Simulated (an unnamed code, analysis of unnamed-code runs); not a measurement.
# A hop of Na in NaS (P6_3/mmc), charge −1, part 3 of 3

Wanted: path and barrier of a jump of Na in NaS (P6_3/mmc) at charge −1. The case: V_Na hop (4.5 Å), in a cell of 32 host atoms with 1 Na taken out.

unnamed code; plane-wave PAW DFT, PBEsol; nudged elastic band between two relaxed defect structures at fixed charge in a uniform background.

So far, barrier forward (eV): step 4 (nudged elastic band, charge −1) 1.22.

### 5. Single point at the top of the path, PBEsol

A single point at the top of the band gives the levels near the gap and the populations there.

This step: plane-wave PAW DFT, PBEsol; single point of a defect supercell on a structure of the PBEsol path.

qm1.top.probe/input.yaml reads:

```yaml
crystal:
  lattice:
    - [8.91764405, 0.0, 0.0]
    - [-4.45882202, 7.72290629, 0.0]
    - [0.0, 0.0, 10.06536412]
  atoms:
    - { symbol: Na, position: [-0.00028993, -0.00081803, 0.00342061] }
    - { symbol: Na, position: [0.00702661, 0.0114461, 0.50500203] }
[... 4 atom lines left out ...]
    - { symbol: S, position: [0.35552165, 0.18739487, 0.36345019] }
[... 2 atom lines left out ...]
    - { symbol: Na, position: [-0.28401162, 0.42822491, 0.46003009] }
[... 2 atom lines left out ...]
    - { symbol: S, position: [0.15700248, 0.82453808, 0.63947205] }
[... 4 atom lines left out ...]
    - { symbol: Na, position: [0.49250223, -0.01325268, 0.50500191] }
    - { symbol: Na, position: [0.66526222, 0.33042175, 0.1883855] }
[... 1 atom line left out ...]
    - { symbol: S, position: [0.64492163, 0.28259245, 0.68421086] }
[... 1 atom line left out ...]
    - { symbol: S, position: [0.83000718, 0.18792505, 0.36346127] }
[... 3 atom lines left out ...]
    - { symbol: Na, position: [0.8254879, 0.65145379, 0.75128799] }
    - { symbol: S, position: [0.66818932, 0.82337054, 0.63807111] }
    - { symbol: S, position: [0.83685643, 0.67377608, 0.12832718] }
    - { symbol: S, position: [0.85714988, 0.71987667, 0.3387086] }
    - { symbol: S, position: [0.6641846, 0.829768, 0.85291441] }
total_charge: -1
basis:
  ecutwfc: 420
  xc_grid: 2
hamiltonian:
  xc: pbesol
kpoints:
  mp_grid: { grid: [1, 1, 1], shift: [0.25, 0.25, 0.25] }
scf:
  occupations: { method: fixed }
  max_iter: 60
output:
  forces: true
  eigenvalues: true
  eigenstates: { localisation: true }
  populations: true
  write_density: true
  write_potential: true
  volumetric_format: npy
  elf: true
checkpoint:
  write: "../qm1.top.probe.run"
  compress: false
  write_wavefunctions: false
  write_every: 100000
```

Run with:

```sh
dft run input.yaml --threads 4 --pin off --max-ram 7536MiB --backend cpu --events-out ev --progress --plain --runs-dir out
```

Numbers of over 12 decimals in the logs are rounded to 6 here.

The log of the run:

```text
[...]
Crystal: 31 atoms, lattice volume = 693.203 Å³
Basis set: ecut = 420 eV, 13539 PW (Γ), exchange–correlation on 120×120×144 points (8 copies of the dense FFT grid, shifted against one another)
Bands: 147, of which v1, the nominal top of the filled ones, is band 116 counted from 1 (115 counted from 0)
Symmetry: 1 space group operations
[...]
k-points: 1
[...]
SCF iter   1: F=—  HF=-36316.728922 eV  |F-HF|=—  |Δ(HF+E_count)|=         —  Δρ=1.05e-2  dr2=5.83e-1  ethr=1.77e-3  ⟨swp⟩=5.0  Hψ=474  notcnv=0  defer=29
[...]
SCF iter   9: F=-36316.446605 eV  HF=-36316.446605 eV  |F-HF|=2.33e-10  |Δ(HF+E_count)|=   2.00e-7  Δρ=1.55e-6  dr2=3.40e-8  ethr=4.31e-11  ⟨swp⟩=18.0  Hψ=1233  notcnv=0
SCF 1 converged in 9 iterations: F = -36316.446605 eV  dr2 = 3.40e-8
[...]
SCF converged after 9 iterations
Free energy (F): -36316.446605 eV
[...]
[... 1 atom left out ...]
  atom  21  S      0.00228161     0.00196234     0.01097661
  [... 1 atom left out ...]
  atom  23  S      0.01087078    -0.00568931    -0.00287569
  [... 3 atoms left out ...]
  atom  27  Na    -0.00073473     0.00286628    -0.00139394
  atom  28  S     -0.00120202    -0.00011036     0.00443672
  [... 1 atom left out ...]
  atom  30  S      0.00225608     0.00623145     0.00017795
  [... 1 atom left out ...]
  max |Σ_I F_I| component: 2.19e-5 eV/Å
--- Band table (eV) ---
[...]
--- Löwdin populations: 31 sites ---
  site symbol       q [e]
     0     Na      8.3700
     1     Na      8.3639
  [... 4 atoms left out ...]
     6      S      6.5972
  [... 2 atoms left out ...]
     9     Na      8.3581
  [... 2 atoms left out ...]
    12      S      6.5905
  [... 5 atoms left out ...]
    18     Na      8.3277
  [... 1 atom left out ...]
    20      S      6.6247
  [... 1 atom left out ...]
    22      S      6.5979
  [... 3 atoms left out ...]
    26     Na      8.3084
    27      S      6.5888
  [... 1 atom left out ...]
    29      S      6.6077
  [... 1 atom left out ...]
  spilling = 0.005539 (of n_electrons = 232.000000)
[key lines of the parts left out:]
Fermi energy:    3.531609 eV
```

The job ended after 6.2 s (4 threads of Arm Neoverse V2, shared host; peak memory 0.84 GiB; 23 s of CPU time).

Read from the output:

```yaml
free_energy: -36316.4466 eV
```

States next to the filling edge at the first k-point, on the run's own zero (eigenstates.tsv). The participation number counts the atoms that a state is spread over, of 31; bands count from 0.

| spin | band | energy (eV) | occupation | participation | largest share on | share |
| --- | --- | --- | --- | --- | --- | --- |
| both | 110 | 3.001 | 2.00 | 15.9 | S5 | 0.13 |
| both | 111 | 3.094 | 2.00 | 12.3 | S13 | 0.14 |
| both | 112 | 3.239 | 2.00 | 16.9 | S5 | 0.10 |
| both | 113 | 3.341 | 2.00 | 15.3 | S28 | 0.13 |
| both | 114 | 3.411 | 2.00 | 15.5 | S5 | 0.15 |
| both | 115 | 3.532 | 2.00 | 13.0 | S15 | 0.16 |
| both | 116 | 5.325 | 0.00 | 11.3 | S24 | 0.17 |
| both | 117 | 5.521 | 0.00 | 15.5 | S29 | 0.11 |
| both | 118 | 5.705 | 0.00 | 15.8 | S23 | 0.10 |
| both | 119 | 6.003 | 0.00 | 14.8 | S13 | 0.11 |
| both | 120 | 6.103 | 0.00 | 17.8 | S5 | 0.08 |

Under PBEsol at one point at (¼, ¼, ¼), the highest filled state is spread over 13 of 31 atoms, and the lowest empty one, 1.79 eV above it, is spread over 11 of 31 atoms.

Valence electrons by atom (Löwdin), nearest atoms first, with the excess over far atoms of the same element, which can also hold differences between inequivalent host sites (the log counts sites from 0):

| atom | distance from the centre (Å) | electrons | excess |
| --- | --- | --- | --- |
| Na10 | 0.69 | 8.358 | 0.011 |
| S30 | 2.35 | 6.608 | 0.005 |
| S21 | 2.50 | 6.625 | 0.022 |
| Na27 | 2.79 | 8.308 | -0.038 |
| Na19 | 3.40 | 8.328 | -0.019 |
| S23 | 3.48 | 6.598 | -0.005 |
| S7 | 3.50 | 6.597 | -0.006 |
| S28 | 3.59 | 6.589 | -0.014 |

Electrostatic potential energy in the ab plane at fractional z = 0.500, through the centre, with atoms of Na within 0.45 Å of it. With pseudopotentials it is smooth inside the atoms' cores, unlike the true potential.

Values in eV, 13 rows by 16 columns, each cell a mean:
```
-16   2   6   7   7   5  -7 -28 -21   0   6   8   7   6  -2 -21
  5   6   7   7   7   5   1  -2   3   6   7   6   7   6   4   2
  8   7   7   7   8   7   6   6   8   7   6   7   7   7   6   7
  8   8   8   8   8   7   7   8   8   8   8   8   8   7   7   8
  9   9   9   8   7   7   8   9   9   9   8   8   7   6   7   8
  9   9   9   9   8   8   9   9   9   8   7   5   3   4   6   8
  9   9   9   9   9   9   9   9   8   6   2 -12 -13   1   6   8
  9   9   8   8   8   9   9   8   7   4 -11 -29 -12   4   7   8
  9   8   7   7   8   9   8   8   6   3  -3  -3   4   7   8   9
  8   7   7   7   8   8   7   7   7   5   5   6   7   7   7   8
  6   5   6   7   7   6   6   7   6   5   6   7   6   6   7   7
 -8  -6   3   7   7   7   6   4  -1   0   4   7   7   7   6   2
-31 -16   4   7   8   7   2 -18 -28 -11   4   7   8   7   2 -20
```
Columns run along a (8.9 Å; values clipped at the 3rd and 97th percentile), rows up along b (8.9 Å). Atoms in or near the plane, at fractional coordinates: Na at (0.01, 0.01), Na at (0.72, 0.43), Na at (0.49, 0.99).

ELF in the ab plane at fractional z = 0.500, through the centre, with atoms of Na within 0.45 Å of it. It is the smooth field of the valence electrons, not physical close to the nuclei.

Ten even steps from '_' (0.01) to '@' (0.59), each cell a mean:
```
@@%%..__........____%%%%++@@**____........__::@@@@
**..__..::::::..__..%%@@@@**____::----::..__..##%%
____::--====--..____--++--____::======--..____....
__..--======--..____________::========::..________
__::--====--............__..::======--..__________
..::------......::::::..__..::------..____......__
__..::::..__..::----::..__..::--::..____........__
__......____..------::..____......____..::::::..__
__________..::------..______________..::::::..____
__________..::::::..______________________________
____________......____________________..__________
__________________________________::**##--________
________________________________--%%@@@@++________
________........______________..##@@@@@@::________
____....::::::..______________::%%@@%%==__________
____..::--::..______..::..____..==++::____........
__..::::::::..__..::----..______________..::--::..
__..::::::..__..--====--..____________..--====--..
__........__..--======--..__________..--==++==--..
__________..--==++++==::..________..::==++++++--..
__....____..==++++==--..__________..--==++++==..__
##%%##..__..--==----..__::====____..--====--..__::
%%@@%%::__....::....__==@@@@@@::__....::....__::@@
==%%##______________==@@**##@@..____________..##%%
```
Columns run along a (8.9 Å), rows up along b (8.9 Å). Atoms in or near the plane, at fractional coordinates: Na at (0.01, 0.01), Na at (0.72, 0.43), Na at (0.49, 0.99).

Valence density in the ab plane at fractional z = 0.500, through the centre, with atoms of Na within 0.45 Å of it. It is the smooth field of the valence electrons, not physical close to the nuclei.

Ten steps, logarithmic in the rise over the least value, from '_' (0 e/Å³) to '@' (18 e/Å³), each cell a mean:
```
%%++..______________==%%@@%%--______________..++%%
--..______________..==##**==________________..--==
____________________::::::____________________....
__________________________________________________
__________________________________________________
__________________________________________________
__________________________________________________
__________________________________________________
__________________________________________________
__________________________________________________
__________________________________________________
__________________________________..----..________
________________________________..++**++::________
________________________________==####++..________
______________________________..==**++::__________
______________________________..::::..____________
__________________________________________________
__________________________________________________
__________________________________________________
__________________________________________________
__....____________________________________________
==++--..________________..::::__________________..
%%%%++..______________::****==..______________..++
@@%%==______________::##@@@@++..______________==%%
```
Columns run along a (8.9 Å), rows up along b (8.9 Å). Atoms in or near the plane, at fractional coordinates: Na at (0.01, 0.01), Na at (0.72, 0.43), Na at (0.49, 0.99).

The distance between the highest filled and the lowest empty level goes from 1.93 eV at the start to 1.79 eV at the top.

### 6. Summary of results

```yaml
barrier_forward: 1.22 eV
barrier_backward: 1.22 eV
end_less_start: 0.00 eV
hop_length: 4.46 Å
band_iterations_as_the_log_counts_them: 9
```

The top of the band lies 1.22 eV above the start and 1.22 eV above the end, which are alike in energy and neighbours. With an assumed prefactor of 1e13 per second it gives one hop a second along this one path at about 470 K; whether such hops link up through the crystal wasn't checked. At the top Na10 stands 2.52 Å from its nearest S, 0.40 Å closer than at the start. No image-charge correction is applied; it largely cancels along a path if the charge stays localised alike. What this leaves open: one k-point off the zone centre stands for the whole zone; periodic copies of the defect are only 8.9 Å apart.

[Logs are printed without paths, hosts, clocks, repeated set-up lines and the standing remarks that a program may print on its own settings, such as how far it seeks lower states.]

[Hosts, paths, dates, database ids (printed as entryN), source tags and the programs' standing remarks are cut or masked in the printed files.]
